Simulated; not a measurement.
# Sharvin conductance of Ag (Fm-3m), part 3 of 3

Aim: how many channels does Ag (Fm-3m) offer at the Fermi level, and how does that depend on direction?

unnamed code; plane-wave DFT, PBE, PAW files; ballistic transport by layer matching (Landauer), zero bias.

So far, lead conductance per cell (G₀): step 3 (current along the normal of (100)) 0.923.

## Step 7: Figures of merit

This step: plane-wave DFT, PBE, PAW files; ballistic transport by layer matching (Landauer), zero bias; Drude sums at 300 K from the states by energy.

This step gave:

* neutral level: -0.04656 eV from the run's Fermi level
* DOS at the Fermi level: 0.2665 states/eV a cell
* DOS at the Fermi level per atom: 0.2665 states/eV an atom
* plasma energies: 9.136, 9.136, 9.136 eV
* r.m.s. Fermi speed: 1429749 m/s
* resistivity × relaxation time, principal values: 5.86e-22, 5.86e-22, 5.86e-22 Ω m s
* resistivity × relaxation time: 5.86e-22 Ω m s

Conductivity over relaxation time, 300 K, Cartesian axes of the cell (S/(m s)):

```
1705820000000000131072                      0                      0
                     0 1705820000000000131072                      0
                     0                      0 1705820000000000131072
```

The density of states, thermal kernel of 300 K by energy, zero at the neutral level; read off at these points:

energy (eV), density of states, thermal kernel of 300 K (states/eV a cell) and a bar from the least value:
```
    -1.50      0.225 
    -1.40      0.227 #
    -1.30      0.229 ###
    -1.20      0.231 ####
    -1.10      0.233 ######
    -1.00      0.236 ########
    -0.90      0.239 ##########
    -0.80      0.242 ############
    -0.65      0.248 ################
    -0.55      0.253 ####################
    -0.45      0.262 ###########################
    -0.35      0.266 ##############################
    -0.25      0.266 ##############################
    -0.15      0.267 ##############################
    -0.10      0.267 ##############################
    -0.05      0.267 ##############################
     0.00      0.267 ##############################
     0.05      0.266 ##############################
     0.15      0.266 ##############################
     0.25      0.266 #############################
     0.35      0.265 #############################
     0.45      0.265 #############################
     0.55      0.264 ############################
     0.65      0.263 ############################
     0.80      0.262 ###########################
     0.90      0.261 ##########################
     1.00      0.261 ##########################
     1.10      0.260 #########################
     1.20      0.259 #########################
     1.30      0.259 #########################
     1.40      0.260 #########################
     1.50      0.262 ###########################
```

The squared plasma energy, xx = yy = zz by chemical potential, zero at the neutral level:

| chemical potential (eV) | squared plasma energy, xx = yy = zz (eV²) |
| --- | --- |
| -1.50 | 55.5 |
| -1.35 | 58.7 |
| -1.20 | 61.8 |
| -1.05 | 64.9 |
| -0.95 | 67.0 |
| -0.80 | 70.0 |
| -0.65 | 72.9 |
| -0.50 | 75.7 |
| -0.35 | 78.3 |
| -0.20 | 80.7 |
| -0.05 | 82.8 |
| 0.00 | 83.5 |
| 0.05 | 84.1 |
| 0.20 | 85.9 |
| 0.35 | 87.5 |
| 0.50 | 88.9 |
| 0.65 | 90.1 |
| 0.80 | 91.2 |
| 0.95 | 92.0 |
| 1.05 | 92.4 |
| 1.20 | 92.9 |
| 1.35 | 93.1 |
| 1.50 | 93.1 |

The last column is rho x lambda for a spherical Fermi surface alone. Sharvin, by row:

| run | G per area (S/m²) | 0.75 / (G per area) (Ω m²) |
| --- | --- | --- |
| hkl100 | 8.56e14 | 8.76e-16 |
| hkl110 | 9.04e14 | 8.29e-16 |
| hkl111 | 8.44e14 | 8.88e-16 |
| hkl210 | 8.97e14 | 8.36e-16 |

## Step 8: Transmission mesh of span 20 Å

This rung of the mesh ladder takes 8×8 points.

This step: plane-wave DFT, PBE, PAW files; ballistic transport by layer matching (Landauer), zero bias.

File input.yaml:

```yaml
crystal:
  lattice:
    - [2.8893797293, 0.0, 0.0]
    - [-1.4446898646, 2.5022762467, 0.0]
    - [0.0, 0.0, 7.0775060099]
  atoms:
    - { symbol: Ag, position: [0.0, 0.0, 0.0] }
    - { symbol: Ag, position: [0.3333333333, 0.6666666667, 0.3333333333] }
    - { symbol: Ag, position: [0.6666666667, 0.3333333333, 0.6666666667] }
hamiltonian:
  xc: pbe
scf:
  occupations: { method: fermi_dirac, width: 0.1 }
kpoints:
  mp_grid: { grid: [16, 16, 6] }
output:
  transmission: { leads: [[0, 0]], kmesh: [8, 8], e_range: [-0.27, 0.27], de: 0.036 }
```

Command:

```sh
> dft run input.yaml --threads 4 --pin off --max-ram 14336MiB --backend cpu --events-out ev --progress --plain --runs-dir out
```

Numbers of over 12 decimals in the logs are rounded to 6 here.

The program printed:

```text
[...]
Crystal: 3 atoms, lattice volume = 51.171 Å³
Basis set: ecut = 420 eV, 995 PW (Γ)
Bands: 35, of which v1, the nominal top of the filled ones, is band 29 counted from 1 (28 counted from 0)
Symmetry: 36 space group operations
[...]
k-points: 162 of 1536
[...]
SCF iter   1: F=—  HF=-22771.642932 eV  |F-HF|=—  |Δ(HF+E_count)|=         —  Δρ=8.46e-4  dr2=5.67e-5  ethr=1.77e-3  ⟨swp⟩=5.4  Hψ=19115  notcnv=0  defer=55
[...]
SCF iter   6: F=-22771.644159 eV  HF=-22771.644159 eV  |F-HF|=2.33e-10  |Δ(HF+E_count)|=  1.46e-11  Δρ=1.16e-6  dr2=5.08e-10  ethr=2.54e-11  ⟨swp⟩=4.3  Hψ=17495  notcnv=0
SCF 1 converged in 6 iterations: F = -22771.644159 eV  dr2 = 5.08e-10
[...]
transmission: 9 of 90 steps passed
transmission: 18 of 90 steps passed
[...]
transmission: 90 of 90 steps passed
SCF converged after 6 iterations
Free energy (F): -22771.644159 eV
[...]
Internal energy: -22771.619368 eV  (E = F + TS)
E sigma→0 (E₀):  -22771.631763 eV
Entropy (-TS):   -0.024791 eV (-8.264 meV/atom)
Fermi energy:    17.379877 eV
[...]
--- Band table (eV; the first three rows and the last of 162) ---
  k-point 0: bands = [... 25 lower, 14.0316, 14.0316, 14.0316, 14.0332, 14.0332, 25.3210, 25.3210, 33.2296, ... 2 higher]
  k-point 1: bands = [... 25 lower, 13.8255, 13.8255, 14.2244, 14.2244, 15.1799, 23.3679, 27.4136, 32.8485, ... 2 higher]
  k-point 2: bands = [... 25 lower, 13.6611, 13.6611, 14.3597, 14.3597, 16.3395, 21.7313, 29.5505, 32.5960, ... 2 higher]
  k-point 161: bands = [... 25 lower, 14.3454, 14.4389, 20.2122, 20.2122, 21.7364, 22.0837, 22.1054, 22.1054, ... 2 higher]
--- Transmission ---
  basis      : 61 plane waves across, 9 finite elements along
  points     : 10, standing for a mesh of 8 x 8
[...]
crystal 0  : Ag3, at the sites [0, 0], period 7.0775 Å: whole cells are its period
[...]
filled         : 76.3 meV over the level at which it is neutral
    channels       : 8.906250e-1 a spin
[...]
slowest decay  : 0.1082 /Å at (0.0000, 0.0000)
```

It took 5.3 s on 4 threads of Arm Neoverse V1, shared host; peak memory 0.46 GiB; 19 s of CPU time.

The run finished with changed settings (output.transmission.kmesh = [8, 8]); it serves as a test.

## Step 9: Transmission mesh of span 40 Å

This rung of the mesh ladder takes 16×16 points.

input.yaml, as its differences from that of step 8:

```diff
@@ -16,2 +16,6 @@
 output:
-  transmission: { leads: [[0, 0]], kmesh: [8, 8], e_range: [-0.27, 0.27], de: 0.036 }
+  transmission:
+    leads: [[0, 0]]
+    kmesh: [16, 16]
+    e_range: [-0.27, 0.27]
+    de: 0.036
```

The program printed:

```text
[...]
Crystal: 3 atoms, lattice volume = 51.171 Å³
Basis set: ecut = 420 eV, 995 PW (Γ)
Bands: 35, of which v1, the nominal top of the filled ones, is band 29 counted from 1 (28 counted from 0)
Symmetry: 36 space group operations
[...]
k-points: 162 of 1536
[...]
SCF iter   1: F=—  HF=-22771.642932 eV  |F-HF|=—  |Δ(HF+E_count)|=         —  Δρ=8.46e-4  dr2=5.67e-5  ethr=1.77e-3  ⟨swp⟩=5.4  Hψ=19115  notcnv=0  defer=55
[...]
SCF iter   6: F=-22771.644159 eV  HF=-22771.644159 eV  |F-HF|=2.33e-10  |Δ(HF+E_count)|=  1.46e-11  Δρ=1.16e-6  dr2=5.08e-10  ethr=2.54e-11  ⟨swp⟩=4.3  Hψ=17495  notcnv=0
SCF 1 converged in 6 iterations: F = -22771.644159 eV  dr2 = 5.08e-10
[...]
transmission: 27 of 270 steps passed
transmission: 54 of 270 steps passed
[...]
transmission: 270 of 270 steps passed
SCF converged after 6 iterations
Free energy (F): -22771.644159 eV
[...]
Internal energy: -22771.619368 eV  (E = F + TS)
E sigma→0 (E₀):  -22771.631763 eV
Entropy (-TS):   -0.024791 eV (-8.264 meV/atom)
Fermi energy:    17.379877 eV
[...]
--- Band table (eV; the first three rows and the last of 162) ---
  k-point 0: bands = [... 25 lower, 14.0316, 14.0316, 14.0316, 14.0332, 14.0332, 25.3210, 25.3210, 33.2296, ... 2 higher]
  k-point 1: bands = [... 25 lower, 13.8255, 13.8255, 14.2244, 14.2244, 15.1799, 23.3679, 27.4136, 32.8485, ... 2 higher]
  k-point 2: bands = [... 25 lower, 13.6611, 13.6611, 14.3597, 14.3597, 16.3395, 21.7313, 29.5505, 32.5960, ... 2 higher]
  k-point 161: bands = [... 25 lower, 14.3454, 14.4389, 20.2122, 20.2122, 21.7364, 22.0837, 22.1054, 22.1054, ... 2 higher]
--- Transmission ---
  basis      : 61 plane waves across, 9 finite elements along
  points     : 30, standing for a mesh of 16 x 16
[...]
crystal 0  : Ag3, at the sites [0, 0], period 7.0775 Å: whole cells are its period
[...]
filled         : 23.6 meV over the level at which it is neutral
    channels       : 8.085938e-1 a spin
[...]
slowest decay  : 0.0546 /Å at (0.0625, 0.0000)
```

Elapsed: 9.6 s, on 4 threads; peak memory 0.46 GiB; 35 s of CPU time.

The run finished with changed settings (output.transmission.kmesh = [16, 16]); it serves as a test.

## Step 10: Transmission mesh of span 130 Å: output.transmission.kmesh = [52, 52]

This rung of the mesh ladder takes 52×52 points.

input.yaml, as its differences from that of step 9:

```diff
@@ -18,3 +18,3 @@
     leads: [[0, 0]]
-    kmesh: [16, 16]
+    kmesh: [52, 52]
     e_range: [-0.27, 0.27]
```

The program printed:

```text
[...]
Crystal: 3 atoms, lattice volume = 51.171 Å³
Basis set: ecut = 420 eV, 995 PW (Γ)
Bands: 35, of which v1, the nominal top of the filled ones, is band 29 counted from 1 (28 counted from 0)
Symmetry: 36 space group operations
[...]
k-points: 162 of 1536
[...]
SCF iter   1: F=—  HF=-22771.642932 eV  |F-HF|=—  |Δ(HF+E_count)|=         —  Δρ=8.46e-4  dr2=5.67e-5  ethr=1.77e-3  ⟨swp⟩=5.4  Hψ=19115  notcnv=0  defer=55
[...]
SCF iter   6: F=-22771.644159 eV  HF=-22771.644159 eV  |F-HF|=2.33e-10  |Δ(HF+E_count)|=  1.46e-11  Δρ=1.16e-6  dr2=5.08e-10  ethr=2.54e-11  ⟨swp⟩=4.3  Hψ=17495  notcnv=0
SCF 1 converged in 6 iterations: F = -22771.644159 eV  dr2 = 5.08e-10
[...]
transmission: 234 of 2268 steps passed
transmission: 459 of 2268 steps passed
[...]
transmission: 2268 of 2268 steps passed
SCF converged after 6 iterations
Free energy (F): -22771.644159 eV
[...]
Internal energy: -22771.619368 eV  (E = F + TS)
E sigma→0 (E₀):  -22771.631763 eV
Entropy (-TS):   -0.024791 eV (-8.264 meV/atom)
Fermi energy:    17.379877 eV
[...]
--- Band table (eV; the first three rows and the last of 162) ---
  k-point 0: bands = [... 25 lower, 14.0316, 14.0316, 14.0316, 14.0332, 14.0332, 25.3210, 25.3210, 33.2296, ... 2 higher]
  k-point 1: bands = [... 25 lower, 13.8255, 13.8255, 14.2244, 14.2244, 15.1799, 23.3679, 27.4136, 32.8485, ... 2 higher]
  k-point 2: bands = [... 25 lower, 13.6611, 13.6611, 14.3597, 14.3597, 16.3395, 21.7313, 29.5505, 32.5960, ... 2 higher]
  k-point 161: bands = [... 25 lower, 14.3454, 14.4389, 20.2122, 20.2122, 21.7364, 22.0837, 22.1054, 22.1054, ... 2 higher]
--- Transmission ---
  basis      : 61 plane waves across, 9 finite elements along
  points     : 252, standing for a mesh of 52 x 52
[...]
crystal 0  : Ag3, at the sites [0, 0], period 7.0775 Å: whole cells are its period
[...]
filled         : 13.3 meV under the level at which it is neutral
    channels       : 8.110207e-1 a spin
[...]
slowest decay  : 0.0316 /Å at (0.0577, 0.0192)
```

It took 58 s on 4 threads; peak memory 0.46 GiB.

Numbers from this step:

- free energy: -22771.6442 eV
- energy at zero smearing: -22771.6318 eV
- Fermi energy: 17.38 eV
- cell area: 7.230 Å²
- ballistic conductance of the lead: 8.70e14 S/m²
- estimated errors of the lead's conductance: 0, 1.7, 0.1 % (band edges, k-mesh, distance from neutral)
- lead conductance per cell: 0.8122 G₀

Per spin. The open channels, zone mean, lead by energy, zero at the Fermi level:

```csv
energy (eV),"open channels, zone mean, lead"
-0.270,0.773
-0.234,0.778
-0.198,0.773
-0.162,0.795
-0.126,0.807
-0.090,0.815
-0.054,0.815
-0.018,0.815
0.018,0.811
0.054,0.811
0.090,0.809
0.126,0.813
0.162,0.809
0.198,0.809
0.234,0.824
0.270,0.842
```

Open channels over k1 and k2. At -0.0180 eV from the Fermi level (the log's summary may quote the solved energy on the other side of it).

Ten even steps from '0' (0.00) to '9' (1.00), each cell a mean:
```
999999999999999999444444444449
999999999999999999500000000005
999999999999999999971000000005
999999999999999999999300000005
999999999999999999999950000005
999999999999999999999997100005
999999999999999999999999930005
999999999999999999999999996005
999999999999999999999999999826
999999999999931489999999999999
999999999999920018999999999999
999999999999981004999999999999
979999999999999749999999999999
911799999999999999999999999999
910059999999999999999999999999
910002899999999999999999999999
910000079999999999999999999999
910000004999999999999999999999
910000000289999999999999999999
910000000006999999999999999999
930000000000499999999999999999
998888888888899999999999999999
```
Columns: k1 (b1) from -0.5 to 0.481; rows upwards: k2 (b2) from -0.5 to 0.481.

K parallel (0, 0); listed up to 1.5 Å⁻¹. The Im kz of the slowest decaying states by energy, zero at the Fermi level:

```csv
energy (eV),decay 1 (Å⁻¹),decay 2 (Å⁻¹),decay 3 (Å⁻¹),decay 4 (Å⁻¹)
-0.270,0.0683,0.806,1.01,1.14
-0.234,0.0750,0.809,1.01,1.14
-0.198,0.0810,0.812,1.01,1.14
-0.162,0.0864,0.814,1.01,1.15
-0.126,0.0915,0.817,1.01,1.15
-0.090,0.0961,0.820,1.01,1.15
-0.054,0.100,0.823,1.01,1.15
-0.018,0.104,0.825,1.02,1.16
0.018,0.108,0.828,1.02,1.16
0.054,0.112,0.831,1.02,1.16
0.090,0.115,0.833,1.02,1.16
0.126,0.118,0.836,1.02,1.16
0.162,0.121,0.838,1.02,1.17
0.198,0.124,0.841,1.02,1.17
0.234,0.127,0.843,1.02,1.17
0.270,0.129,0.845,1.02,1.17
```

## Step 11: Conductance against the mesh

This step: plane-wave DFT, PBE, PAW files; ballistic transport by layer matching (Landauer), zero bias; conductance against the mesh across the current.

Table of ballistic conductance of the lead by span of the mesh:

```
span of the mesh (Å)  ballistic conductance of the lead (S/m²)
                20.0                                    9.5e14
                40.0                                    8.7e14
                80.0                                    8.4e14
               130.0                                    8.7e14
```

## Step 12: Outcome

| Quantity | Value |
| --- | --- |
| Sharvin conductance along the normal of (100) | 8.6e14 S/m² |
| Sharvin conductance along the normal of (110) | 9.0e14 S/m² |
| Sharvin conductance along the normal of (111) | 8.4e14 S/m² |
| Sharvin conductance along the normal of (210) | 9.0e14 S/m² |
| DOS at the Fermi level per atom | 0.267 states/eV an atom |
| r.m.s. Fermi speed | 1.4e6 m/s |
| resistivity × relaxation time | 5.9e-22 Ω m s |

What this shows: Ag (Fm-3m) conducts ballistically at 0.84 to 0.90×10¹⁵ S/m², near copper's free-electron value, G0 k_F²/4π = 1.14×10¹⁵ S/m² for k_F = 1.36 Å⁻¹. The mean over these directions is 0.88×10¹⁵ S/m²; for a spherical Fermi surface 3/(4 G/A) would give ρλ = 8.6×10⁻¹⁶ Ω m², and narrow wires want a small ρλ. The best direction conducts 7.1 % more than the worst; with an error estimate of up to 3.9 % on each value, that isn't resolved. With the measured resistivity, 1.629 µΩ cm at 300 K (CRC Handbook of Chemistry and Physics, 84th ed., 2003, Electrical Resistivity of Pure Metals), ρτ gives a relaxation time of 36 fs and a mean free path near 51 nm. A ballistic conductance counts channels; it says nothing of how often electrons scatter.

[Logs are printed without paths, hosts, clocks, repeated set-up lines and the standing remarks that a program may print on its own settings, such as how far it seeks lower states.]

[Hosts, paths, dates, database ids (printed as entryN), source tags and the programs' standing remarks are cut or masked in the printed files.]
